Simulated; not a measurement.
# Mn3GaC: which magnetic order is lowest, part 2 of 2

Aim: find out whether Mn3GaC carries moments, and which collinear order costs least.

Plane-wave spin-polarised DFT; first run at LDA; each input names its own settings.

So far, largest site moment (μB): step 2 (run 1 (ferro +++)) 1.40; step 3 (order 2, typed as ferri ++−) 1.67; step 4 (start 3: antiferro q=(1/2,1/2,1/2) +−+−+−) 1.37.

In doubt: warnings of the run leave room for a lower electronic state (steps 5, 6), so energies may not be the lowest and differences between runs may mislead.

## 5. Run 4 (antiferro q=(0,1/2,1/2) +−+−+−)

Level of this step: LDA; plane-wave spin-polarised DFT, collinear, default PAW files, self-consistent single point.

The density is converged from the given moments; the state reached depends on that start.

The cell is doubled to 10 atoms to hold this order.

This run holds the same structure in another cell (a 7.792 → 3.896 Å, b 5.510 → 7.792 Å, α 60.0 → 45.0°, β 45.0 → 90.0°, γ 45.0 → 90.0°).

File input.yaml:

```yaml
crystal:
  lattice:
    - [3.896, 0.0, 0.0]
    - [0.0, 7.792, 0.0]
    - [0.0, 3.896, 3.896]
  atoms:
    - { symbol: Mn, position: [0.0, 0.0, 0.5], spin: 3.5 }
    - { symbol: Mn, position: [0.0, 0.5, 0.5], spin: -3.5 }
    - { symbol: Mn, position: [0.5, 0.75, 0.5], spin: 3.5 }
    - { symbol: Mn, position: [0.5, 0.25, 0.5], spin: -3.5 }
    - { symbol: Mn, position: [0.5, 0.25, 0.0], spin: 3.5 }
    - { symbol: Mn, position: [0.5, 0.75, 0.0], spin: -3.5 }
    - { symbol: Ga, position: [0.0, 0.0, 0.0] }
    - { symbol: Ga, position: [0.0, 0.5, 0.0] }
    - { symbol: C, position: [0.5, 0.0, 0.5] }
    - { symbol: C, position: [0.5, 0.5, 0.5] }
magnetization:
  spin_polarized: true
kpoints:
  mp_grid: { grid: [10, 5, 10] }
hamiltonian:
  xc: lda
scf:
  occupations: { method: fermi_dirac, width: 0.15 }
checkpoint:
  write: ground.run
  compress: false
  write_wavefunctions: false
  write_every: 100000
```

Command:

```sh
> dft run input.yaml --threads 4 --pin off --max-ram 8192MiB --backend cpu --events-out ev --progress --plain --runs-dir out
```

Numbers of over 12 decimals in the logs are rounded to 6 here.

Log:

```text
[...]
Crystal: 10 atoms, lattice volume = 118.273 Å³
Basis set: ecut = 420 eV, 2321 PW (Γ)
Bands: 88, of which v1, the nominal top of the filled ones, is band 62 counted from 1 (61 counted from 0)
Symmetry: 4 space group operations
[...]
k-points: 108 of 500 (time reversal used)
[...]
Starting moments: Σ|m| = 21 μB on 6 of 10 sites
[...]
Per-site moments (μB) at R_I (Å): [(1.776015, 0.80355), (-1.776015, 0.80355), (1.294090, 0.803550), (-1.294090, 0.803550), (1.294090, 0.80355), (-1.294090, 0.80355), (0.00175042, 1.136391), (-0.00175042, 1.136391), (-0.030195, 0.80355), (0.030195, 0.803550)]
Free energy (F): -30948.128574 eV
[...]
Internal energy: -30947.331949 eV  (E = F + TS)
E sigma→0 (E₀):  -30947.730261 eV
Entropy (-TS):   -0.796626 eV (-79.663 meV/atom)
Fermi energy:    14.987244 eV
[...]
[key lines of the parts left out:]
SCF converged after 15 iterations
Magnetization: 0.0000 μB (62.0000 up, 62.0000 down)
```

It took 83 s on 4 threads of Arm Neoverse V1, shared host; peak memory 1.6 GiB.

The run ends antiferromagnetic, with moments up to 1.78 μB, 10.6 meV an atom above the first run in free energy.

## 6. Order 5, typed as antiferro q=(0,0,1/2) +−+−+−

The density is converged from the given moments; the state reached depends on that start.

This order needs a doubled cell of 10 atoms.

This run holds the same structure in another cell (b 7.792 → 3.896 Å, c 5.510 → 7.792 Å, α 45.0 → 90.0°).

input.yaml, the sections that differ from step 5:

```yaml
crystal:
  lattice:
    - [3.896, 0.0, 0.0]
    - [0.0, 3.896, 0.0]
    - [0.0, 0.0, 7.792]
  atoms:
    - { symbol: Mn, position: [0.0, 0.5, 0.25], spin: 3.5 }
    - { symbol: Mn, position: [0.0, 0.5, 0.75], spin: -3.5 }
    - { symbol: Mn, position: [0.5, 0.0, 0.25], spin: 3.5 }
    - { symbol: Mn, position: [0.5, 0.0, 0.75], spin: -3.5 }
    - { symbol: Mn, position: [0.5, 0.5, 0.0], spin: 3.5 }
    - { symbol: Mn, position: [0.5, 0.5, 0.5], spin: -3.5 }
    - { symbol: Ga, position: [0.0, 0.0, 0.0] }
    - { symbol: Ga, position: [0.0, 0.0, 0.5] }
    - { symbol: C, position: [0.5, 0.5, 0.25] }
    - { symbol: C, position: [0.5, 0.5, 0.75] }
kpoints:
  mp_grid: { grid: [10, 10, 5] }
# magnetization, hamiltonian, scf, checkpoint: as in step 5
```

Log:

```text
[...]
Crystal: 10 atoms, lattice volume = 118.273 Å³
Basis set: ecut = 420 eV, 2355 PW (Γ)
Bands: 88, of which v1, the nominal top of the filled ones, is band 62 counted from 1 (61 counted from 0)
Symmetry: 8 space group operations
[...]
k-points: 63 of 500 (time reversal used)
[...]
Starting moments: Σ|m| = 21 μB on 6 of 10 sites
[...]
Per-site moments (μB) at R_I (Å): [(1.445406, 0.80355), (-1.445406, 0.80355), (1.445406, 0.80355), (-1.445406, 0.80355), (1.419154, 0.80355), (-1.419154, 0.803550), (-0.022303, 1.136391), (0.022303, 1.136391), (-0.067094, 0.80355), (0.067094, 0.803550)]
Free energy (F): -30948.138141 eV
[...]
Internal energy: -30947.337360 eV  (E = F + TS)
E sigma→0 (E₀):  -30947.737750 eV
Entropy (-TS):   -0.800780 eV (-80.078 meV/atom)
Fermi energy:    14.995083 eV
[...]
[key lines of the parts left out:]
SCF converged after 16 iterations
Magnetization: 0.0000 μB (62.0000 up, 62.0000 down)
```

Elapsed: 49 s, on 4 threads; peak memory 1.1 GiB.

The run ends antiferromagnetic, with moments up to 1.45 μB, 9.65 meV an atom above the first run in free energy.

## 7. Energies of the orders

Lowest of the starts tried; no proof of the ground state. Ranking, by row:

| typed order | final state | order kept | energy over the lowest (meV an atom) | energy (meV a magnetic atom) | largest moment (μB) | net moment (μB a cell) | atoms |
| --- | --- | --- | --- | --- | --- | --- | --- |
| ferro +++ | ferromagnetic | yes | 0 | 0 | 1.397 | 4.625 | 5 |
| antiferro q=(1/2,1/2,1/2) +-+-+- | antiferromagnetic | yes | 5.948 | 9.914 | 1.366 | 0 | 10 |
| antiferro q=(0,0,1/2) +-+-+- | antiferromagnetic | yes | 9.65 | 16.08 | 1.445 | 0 | 10 |
| antiferro q=(0,1/2,1/2) +-+-+- | antiferromagnetic | yes | 10.61 | 17.68 | 1.776 | 0 | 10 |
| ferri ++- | ferrimagnetic | yes | 21.44 | 35.74 | 1.673 | 0.762 | 5 |

## 8. Against a Heisenberg model

Couplings from a run on the lowest state (constrained moments), the nearest shells, then any above a tenth of the largest J:

| pair | distance (Å) | mean J (meV) | range within the shell (meV) |
| --- | --- | --- | --- |
| Mn–Mn | 2.75 | -2.75 | 0 |
| Mn–Mn | 3.90 | -1.37 | 11 |
| Mn–Mn | 4.77 | 0.424 | 0 |
| Mn–Mn | 5.51 | 1.18 | 0.56 |
| Mn–Mn | 6.16 | 0.147 | 0 |
| Mn–Mn | 6.75 | -0.336 | 0 |
| Mn–Mn | 7.29 | 0.0328 | 0 |
| Mn–Mn | 7.79 | 0.0426 | 0.0096 |

With E = −Σ J e·e over ordered pairs, summed pair by pair out to 8.26 Å, the orders cost (meV a magnetic atom):

```
                     typed order  self-consistent  from the couplings
                       ferro +++              0.0                 0.0
antiferro q=(1/2,1/2,1/2) +-+-+-              9.9               -31.3
    antiferro q=(0,0,1/2) +-+-+-             16.1                 6.9
  antiferro q=(0,1/2,1/2) +-+-+-             17.7                -1.6
                       ferri ++-             35.7               -12.7
```

## 9. What came out

```yaml
lowest_state_found: ferromagnetic (typed ferro +++)
largest_site_moment_in_that_state: 1.40 μB
net_moment_a_cell_in_that_state: 4.63 μB
next_state: antiferromagnetic, 9.91 meV a magnetic atom higher
```

In words: Of the runs that finished, the ferromagnetic state from the start «ferro +++» lies lowest, with moments up to 1.40 μB, 9.9 meV a magnetic atom below the next, an antiferromagnetic state. A coupling run on the lowest state with moments reads a negative rotation (-92 meV a cell at q = (0.30, -0.50, -0.50) of its cell, a point of a coarse mesh), so another order, collinear or not, may lie lower; for orders in the ranking the self-consistent energies outweigh this reading. The couplings rank the orders otherwise than the self-consistent runs; why was not tested. These are free energies at a smearing of 0.15 eV; extrapolated to zero width the step to the next state is 13.6 meV a magnetic atom.

To bear in mind: Only free energies at a smearing of 0.15 eV are compared; with states at the Fermi level the differences shift at zero width. Only 5 distinct collinear end states were compared; further patterns, canted and longer-period orders are not in the ranking. The cell is a database entry; whether it is the phase that this substance takes at low temperature was not checked, so the results belong to this structure alone.

[Logs and program files are shortened in this print: banners, set-up blocks, solver, clock and traceback lines can be left out without a mark of their own.]

[Logs are printed without paths, hosts, clocks, repeated set-up lines and the standing remarks that a program may print on its own settings, such as how far it seeks lower states.]

[Hosts, paths, dates, database ids (printed as entryN), source tags and the programs' standing remarks are cut or masked in the printed files.]

[Where a cell is said to come from a database of computed structures, the database is the Materials Project.]
